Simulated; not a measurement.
# Ga2O3 (R-3c): O_i (4-fold void), q = +1, part 2 of 2

Aim: the structure, spin and electronic states of O_i (4-fold void) in Ga2O3 (R-3c) with charge +1. The model is a cell of 80 host atoms with 1 O put in.

Plane-wave PAW DFT, PBEsol; relaxation and single points of a defect supercell at fixed charge in a uniform background.

So far. Step 2 (Relaxing the atoms, PBEsol): Among the atoms that came to bonding distance: O69–O81 1.35 Å (from 1.82).

**3. Single point**

Level of this step: plane-wave PAW DFT, PBEsol; single point of a charged defect supercell on the structure relaxed with PBEsol; PAW set soft_1.

Defect states can disperse in a cell of this size, so the energy is taken again at a 2×2×2 shifted mesh, on the relaxed structure. This run also reports how far each state near the gap is spread, and the spin density at the nuclei.

The sampling is now a 2×2×2 shifted mesh.

Input file qp1_M1.point/input.yaml:

```yaml
crystal:
  checkpoint: "../qp1_M1.relax.run"
  host: checkpoint
total_charge: 1
basis:
  ecutwfc: 420
  xc_grid: 2
hamiltonian:
  xc: pbesol
  pseudopotentials: { kind: paw, paw: { folder: soft_1 }, xc_functional: pbe }
kpoints:
  mp_grid: { grid: [2, 2, 2], shift: [0.5, 0.5, 0.5] }
magnetization:
  spin_polarized: true
  initial_magnetization: 1
  spin_locking: { lock_magnetization: hard }
scf:
  occupations: { method: fermi_dirac, width: 0.01 }
  max_iter: 60
output:
  forces: true
  eigenvalues: true
  charged_corrections:
    epsilon: [4.48, 4.48, 4.34]
    static_epsilon: [13.08, 13.08, 18.82]
    defect_position: [0.043095, 0.488884, 0.447135]
  eigenstates: { localisation: true }
  populations: true
  efg: {}
  band_densities: [{ bands: [v1, v1] }, { bands: [c1, c1] }]
  write_density: true
  write_potential: true
  volumetric_format: npy
  elf: true
checkpoint:
  read: "../qp1_M1.relax.run"
  write: "../qp1_M1.point.run"
  compress: false
  write_wavefunctions: false
  write_every: 100000
```

On the command line:

```bash
$ dft run input.yaml --threads 4 --pin off --max-ram 15073MiB --backend cpu --events-out ev --progress --plain --runs-dir out
```

Numbers of over 12 decimals in the logs are rounded to 6 here.

What it wrote:

```text
[...]
crystal.checkpoint: the structure is that of <dir>, a `relax` run, at its step 14: its result, under pbesol at a charge of 1 e; 81 atoms read, 0 with a starting moment; crystal.structure_sha256 for this input is
[...]
Crystal: 81 atoms, lattice volume = 776.784 Å³
Basis set: ecut = 420 eV, 15215 PW (Γ), exchange–correlation on 144×144×144 points (8 copies of the dense FFT grid, shifted against one another)
Bands: 436, of which v1, the nominal top of the filled ones, is band 355 counted from 1 (354 counted from 0)
Symmetry: 1 space group operations
[...]
k-points: 4 of 8 (time reversal used)
[...]
Stability of the state it starts from, as read at its close in the collinear treatment: not read negative (Ritz values of 1 − χ₀K, real part plus size of imaginary part, from 1.0 to 1.7, by its mixing steps under no symmetry); [...]
Starting moments: Σ|m| = 1 μB on 81 of 81 sites; this step starts from the density that it was given
[...]
iter 1 solved again at ethr=8.96e-7 eV; its pass at ethr=3.10e-3 eV (dr2=6.35e-3 eV) is discarded
[...]
SCF iter   8: F=-147299.543745 eV  HF=-147299.543745 eV  |F-HF|=1.69e-8  |Δ(HF+E_count)|=   3.07e-8  Δρ=1.38e-6 (↑1.04e-6 ↓1.38e-6)  dr2=3.46e-8  dr2_m=1.58e-9  M=1.000 μB ∫|m|=1.084 μB  ethr=1.41e-11  ⟨swp⟩=8.5  Hψ=19196  notcnv=0
SCF 1 converged in 8 iterations: F = -147299.543745 eV  dr2 = 3.46e-8
[...]
SCF converged after 8 iterations
[...]
Magnetization: 1.0000 μB (355.0000 up, 354.0000 down)
Absolute magnetization: 1.0842 μB (∫|ρ↑−ρ↓|, with the PAW one-centre terms)
[...]
Per-site moments (μB) at R_I (Å): [(0.00107692, 0.792894), (-1.6310074270563093e-5, 0.796224), (2.311847727118331e-5, 0.794486), [... 78 left out ...]
Free energy (F): -147299.543745 eV
[...]
Internal energy: -147299.543745 eV  (E = F + TS)
E sigma→0 (E₀):  -147299.543745 eV
Fermi energy:    9.688295 (↑ 10.764585, ↓ 9.688295) eV
[...]
--- Forces (eV/Å), atoms counted from 1 ---
  atom   1  Ga     0.00761224     0.00083093    -0.01097985
  atom   2  Ga    -0.00110979    -0.00639135    -0.00436760
  [... 5 atoms left out ...]
  atom   8  O      0.00202676    -0.06125226    -0.02726659
  [... 8 atoms left out ...]
  atom  17  O     -0.01795207    -0.03021190     0.00313948
  [... 8 atoms left out ...]
  atom  26  O      0.00690156    -0.00367656     0.00308097
  [... 6 atoms left out ...]
  atom  33  Ga    -0.00135055     0.00404986     0.00772429
  [... 7 atoms left out ...]
  atom  41  Ga     0.04440805    -0.00782836    -0.00733472
  [... 18 atoms left out ...]
  atom  60  O     -0.03542166     0.01168069     0.00279458
  [... 8 atoms left out ...]
  atom  69  O     -0.00309187    -0.03891296     0.00283389
  [... 5 atoms left out ...]
  atom  75  O     -0.01135338     0.02660917     0.00531271
  [... 5 atoms left out ...]
  atom  81  O     -0.03875699     0.08481963     0.02343637
  max |Σ_I F_I| component: 1.18e-4 eV/Å
--- PAW observables at the nuclei: V_zz in 10²¹ V/m², potentials from the cell's mean, atoms counted from 1 ---
  [... 2 lines on atoms farther from the defect left out ...]
  atom   2  Ga V_zz =    +2.710842   η = 0.6424   by run symmetry: allowed
            electrostatic potential = -4134.717094 V   contact ρ = 191120.726732 e/Å³   contact ρ_s (e/Å³): all electrons +0.023322, valence +0.023035
  [... 10 lines on atoms farther from the defect left out ...]
  atom   8  O  V_zz =    +5.572323   η = 0.8748   by run symmetry: allowed
[...]
atom  17  O  V_zz =    -5.045402   η = 0.7296   by run symmetry: allowed
[...]
atom  26  O  V_zz =    -4.041765   η = 0.9275   by run symmetry: allowed
[...]
atom  33  Ga V_zz =    +3.132754   η = 0.1569   by run symmetry: allowed
[...]
atom  41  Ga V_zz =    -7.231713   η = 0.5057   by run symmetry: allowed
[...]
atom  60  O  V_zz =    -4.109582   η = 0.5178   by run symmetry: allowed
[...]
atom  69  O  V_zz =   +21.672672   η = 0.5147   by run symmetry: allowed
[...]
atom  75  O  V_zz =    -6.517828   η = 0.2979   by run symmetry: allowed
[...]
atom  81  O  V_zz =   +22.864241   η = 0.8461   by run symmetry: allowed
[...]
F Makov-Payne    = n/a  (the rows are of the electrons' constant alone; dft place-levels tells what screens the charge)
[...]
--- Band table (eV; the first three rows and the last of 8) ---
[...]
[... further k-points left out ...]
--- Löwdin populations: 81 sites ---
  site symbol       q [e]    m [muB]
     0     Ga     11.9697     0.0009
     1     Ga     11.9724    -0.0015
  [... 5 atoms left out ...]
     7      O      6.6456     0.0082
  [... 8 atoms left out ...]
    16      O      6.6387    -0.0003
  [... 8 atoms left out ...]
    25      O      6.6110     0.0621
  [... 6 atoms left out ...]
    32     Ga     11.9721    -0.0022
  [... 7 atoms left out ...]
    40     Ga     11.9738    -0.0097
  [... 18 atoms left out ...]
    59      O      6.6072     0.1377
  [... 8 atoms left out ...]
    68      O      6.1813     0.2521
  [... 5 atoms left out ...]
    74      O      6.6339     0.0025
  [... 5 atoms left out ...]
    80      O      6.1173     0.4594
  spilling = 0.002474 (of n_electrons = 709.000000)
--- Band densities, each state counted as filled ---
  window                                       electrons  max residual (eV)  cut levels
  bands: [v1, v1]                    1.000000 + 1.000000             1.4e-4           0
  bands: [c1, c1]                    1.000000 + 1.000000             5.9e-5           0
```

The job ended after 4.9 min (4 threads of Arm Neoverse V2, shared host; peak memory 6.4 GiB; 18 min of CPU time).

Reading the cycles: dr2 is the Hartree energy of the density residual (eV), the measure of convergence; HF is the Harris–Foulkes estimate of the energy, which meets the free energy F at convergence.

Under PBEsol at a 2×2×2 shifted mesh the largest force component on this structure is 0.08 eV/Å.

States next to the filling edge at the first k-point, on the run's own zero (eigenstates.tsv). The participation number counts the atoms that a state is spread over, of 81; bands count from 0.

```csv
spin,band,energy (eV),occupation,participation,largest share on,share
down,348,8.853,1.00,35.9,O76,0.07
down,349,8.883,1.00,39.3,O56,0.05
down,350,8.895,1.00,28.1,O35,0.10
down,351,8.904,1.00,34.1,O9,0.08
down,352,8.918,1.00,30.3,O8,0.08
down,353,9.391,1.00,8.2,O81,0.27
down,354,9.975,0.00,4.2,O81,0.41
down,355,12.269,0.00,79.4,Ga23,0.02
down,356,14.062,0.00,78.0,Ga23,0.02
down,357,15.053,0.00,43.2,Ga24,0.07
down,358,15.104,0.00,57.6,Ga24,0.05
up,349,8.866,1.00,36.3,O76,0.06
up,350,8.885,1.00,29.7,O35,0.10
up,351,8.897,1.00,33.4,O9,0.08
up,352,8.906,1.00,30.7,O59,0.08
up,353,9.145,1.00,9.2,O81,0.22
up,354,9.239,1.00,10.2,O81,0.22
up,355,12.260,0.00,79.3,Ga24,0.02
up,356,14.052,0.00,77.9,Ga23,0.02
up,357,14.982,0.00,24.2,O81,0.12
up,358,15.077,0.00,44.8,Ga24,0.09
up,359,15.152,0.00,61.8,Ga61,0.04
```

Under PBEsol at the first k-point of a 2×2×2 shifted mesh, the highest filled state is spin down, spread over 8 of 81 atoms, and the lowest empty one, 0.58 eV above it, is spin down, spread over 4 of 81 atoms.

Valence electrons by atom (Löwdin), nearest atoms first, with the excess over far atoms of the same element, which can also hold differences between inequivalent host sites (the log counts sites from 0):

```csv
atom,distance from the centre (Å),electrons,excess
O81,0.88,6.117,-0.521
O26,1.84,6.611,-0.028
O8,1.98,6.646,0.007
Ga41,2.10,11.974,0.006
O69,2.14,6.181,-0.457
Ga33,2.17,11.972,0.005
O17,2.38,6.639,0.000
Ga2,2.44,11.972,0.005
```

The largest moments in the atoms' spheres: O81 0.30, O69 0.16, O60 0.12, O26 0.06, O38 0.03, O70 0.01 μB.

Isotropic hyperfine couplings from the contact spin densities (Fermi contact term with core polarisation, no dipolar part), the largest:

```csv
atom,isotope,distance from the centre (Å),contact spin density (e/Å³),A (MHz)
Ga41,69Ga,2.10,-0.324,-51.7
O81,17O,0.88,0.198,-17.8
O60,17O,2.51,0.195,-17.5
O69,17O,2.14,0.141,-12.7
Ga73,69Ga,4.08,-0.0736,-11.7
Ga24,69Ga,2.70,-0.0647,-10.3
Ga52,69Ga,3.32,-0.0568,-9.1
O38,17O,4.03,0.0896,-8.0
O26,17O,1.84,0.0657,-5.9
Ga33,69Ga,2.17,-0.0359,-5.7
```

Spin density in the bc plane at fractional x = 0.043, through the centre, with atoms of Ga and O within 0.45 Å of it.

Values in e/Å³, 13 rows by 16 columns, each cell a mean:
```
0.00 0.00 0.00 0.00 0.00 0.00 0.00 0.00 0.00 0.00 0.00 0.00 0.00 0.00 0.00 0.00
0.00 0.00 0.00 0.00 0.00 0.00 0.00 0.00 0.00 0.00 0.00 0.00 0.00 0.00 0.00 0.00
0.00 0.00 0.00 0.00 0.00 0.00 0.00 0.00 0.00 0.00 0.00 0.00 0.00 0.00 0.00 0.00
0.00 0.00 0.00 0.00 0.00 0.00 0.00 0.00 0.00 0.00 0.00 0.00 0.00 0.00 0.00 0.00
0.00 0.00 0.00 0.00 0.00 0.00 0.00 0.00 0.00 0.00 0.00 0.00 0.00 0.00 0.00 0.00
0.00 0.00 0.00 0.00 0.00 0.00 0.00 0.00 0.00 0.00 0.00 0.00 0.00 0.00 0.00 0.00
0.00 0.00 0.00 0.00 0.00 0.00 0.00 0.00 0.00 0.00 0.00 0.00 0.00 0.00 0.00 0.00
0.00 0.00 0.00 0.00 0.00 0.00 0.00 0.04 0.17 0.02 0.00 0.00 0.00 0.00 0.00 0.00
0.00 0.00 0.00 0.00 0.00 0.00 0.00 0.01 0.23 0.11 0.00 0.00 0.00 0.00 0.00 0.00
0.00 0.00 0.00 0.00 0.00 0.00 0.00 0.00 0.00 0.01 0.03 0.00 0.00 0.00 0.00 0.00
0.00 0.00 0.00 0.00 0.00 0.00 0.00 0.00 0.00 0.01 0.06 0.03 0.00 0.00 0.00 0.00
0.00 0.00 0.00 0.00 0.00 0.00 0.00 0.00 0.00 0.00 0.00 0.00 0.00 0.00 0.00 0.00
0.00 0.00 0.00 0.00 0.00 0.00 0.00 0.00 0.00 0.00 0.00 0.00 0.00 0.00 0.00 0.00
```
Columns run along b (10.7 Å), rows up along c (10.7 Å). Atoms in or near the plane, at fractional coordinates: Ga at (0.07, 0.07), O at (0.37, 0.23), Ga at (0.05, 0.58), O at (0.38, 0.72), Ga at (0.57, 0.07), O at (0.88, 0.22), Ga at (0.58, 0.57), O at (0.87, 0.73).

Valence density in the bc plane at fractional x = 0.043, through the centre, with atoms of Ga and O within 0.45 Å of it. It is the smooth field of the valence electrons, not physical close to the nuclei.

Ten steps, logarithmic in the rise over the least value, from '0' (0 e/Å³) to '9' (18 e/Å³), each cell a mean:
```
000111112442100001111112332100
000000001233210000000001232210
000000000122210000000000112210
121100001111111121100001111111
234321012332111234321113443111
135542113566421135542113576421
123443212477641123443212577631
222232111257653222332111256643
466311110123443366421110113333
489631111100112379841111100112
257632223210000158962223210000
012321234321000013542223431000
000111123332111111111112343100
000000011222123321000001233210
000000000111123553100000112211
121100001111112454200001111111
234321012343100233210012343111
135542113566410012321113566421
123443212477641112333112477642
222332111256643222232211246653
366421110013333455321110013333
379841111100112489731111100112
158862223210000268842123210000
013442223431000024542123431000
```
Columns run along b (10.7 Å), rows up along c (10.7 Å). Atoms in or near the plane, at fractional coordinates: Ga at (0.07, 0.07), O at (0.37, 0.23), Ga at (0.05, 0.58), O at (0.38, 0.72), Ga at (0.57, 0.07), O at (0.88, 0.22), Ga at (0.58, 0.57), O at (0.87, 0.73).

ELF in the bc plane at fractional x = 0.043, through the centre, with atoms of Ga and O within 0.45 Å of it. It is the smooth field of the valence electrons, not physical close to the nuclei.

Ten even steps from '_' (0.01) to '@' (0.84), each cell a mean:
```
____..........::++##%%**--..______..........::++##%%**--____
________________::--====::..__________________..--==--::..__
....______________....::..........______________............
==**++--..______::::::........==**++--______..--==::........
++%%@@%%++..__::**%%%%++::....++%%@@%%++....--##@@@@**--....
--##@@@@%%==..::**@@%%@@##--..--##@@@@%%==..::##@@%%%%##--..
..==##@@@@**::..==%%##++%%##::..==##@@@@**::..==@@**++%%##::
....::++**==::....++@@%%%%@@==....--++##++::....++%%%%@@%%--
..__........______..==##@@%%==..__....::..______..--##%%##--
..______....::----::__::==++--..______......::--::__..----::
....____....--**####--______......______..::++####==..____..
__..........::**%%@@##::________..........::++%%@@%%++..____
______........--++****--__..::::..__........::++####**--..__
________________::----::..--##%%**::__________..--==--::..__
....______________........==@@@@@@##::__________....::......
==++++--______..----::....::##@@@@%%==______..::--::........
++%%@@%%++..__::**%%%%**--....--++++--..____::**%%%%##--....
--##@@@@%%==..::##@@%%%%%%==____..--++==::..::**@@%%%%%%==..
..--##@@@@**::..==%%##++%%%%--__..==##%%**::..==%%##++%%%%--
....::++##++::....++%%%%%%@@==....::==##**--....==%%%%%%@@++
..__....::..______..--##%%##==........::::..______--##%%%%==
..______......::--::__..----::..______......::--::__..--==::
....______..::++####++..____......____....::++####++..____..
__..........::++%%@@%%++..______..........::++%%@@%%++..____
```
Columns run along b (10.7 Å), rows up along c (10.7 Å). Atoms in or near the plane, at fractional coordinates: Ga at (0.07, 0.07), O at (0.37, 0.23), Ga at (0.05, 0.58), O at (0.38, 0.72), Ga at (0.57, 0.07), O at (0.88, 0.22), Ga at (0.58, 0.57), O at (0.87, 0.73).

From the caveats of place-levels on the PBEsol run of this state at a 2×2×2 shifted mesh, each cut to its opening words:

- charge +1 (1 μB): its displacements don't fall off away from the defect: farther atoms stand 0.026 Å off the host's places

**4. Outcome**

```json
{
 "charge": "+1",
 "total moment": "1.00 μB, locked in the input",
 "energy gained in the first finished relaxation of this state as set up": "5.43 eV, from the start as set up",
 "largest displacement from the places given at the start": "0.87 Å",
 "neighbours of O81": "O 1.35, Ga 1.86, O 2.37, O 2.39, O 2.46, O 2.47 Å",
 "correction by place-levels, image charge and alignment (PBEsol)": "0.26 eV",
 "highest filled state at the first k-point": "spin down, spread over 8 of 81 atoms",
 "lowest empty state at the first k-point": "0.58 eV above it, spin down, spread over 4 of 81 atoms",
 "largest moment in an atom's sphere": "0.30 μB on O81",
 "largest contact hyperfine coupling": "-52 MHz (69Ga, Ga41)"
}
```

In words: At charge +1 the cell relaxes by 5.43 eV from its start (a figure that depends in part on that start) in its first finished relaxation; after the last one (PBEsol) atoms stand up to 0.87 Å from the places given at the start; at the first k-point the highest filled state is spread over 8 of 81 atoms and the lowest empty one lies 0.58 eV above it. place-levels (PBEsol) holds charge +1 at 1 μB, and puts (+1/0) at 0.77 eV above the valence top, with a gap of 2.70 eV. The energy fell by 5.434 eV from the randomly displaced start; against the sites as typed, O81 ends farthest off, by 0.87 Å, once the mean shift is taken out. O81 ends 0.88 Å from where it was put, so the defect's name tells the start alone. Against a neutral run at the same places, place-levels reads the difference in charge as narrow (1.17 Å where it is widest against the cell, wide from 1.43 Å); the carrier so read can be that of either run. What this leaves open: PBEsol makes the gap too small and tends to spread out bound carriers.

[Logs are printed without paths, hosts, clocks, repeated set-up lines and the standing remarks that a program may print on its own settings, such as how far it seeks lower states.]

[Hosts, paths, dates, database ids (printed as entryN), source tags and the programs' standing remarks are cut or masked in the printed files.]

[A defect's name tells the site on which it was built; relaxed atoms can leave that site.]

[For some hosts the program warned that the k-mesh of the response run may be too coarse for force constants and the static dielectric constant; such warnings are not shown here.]
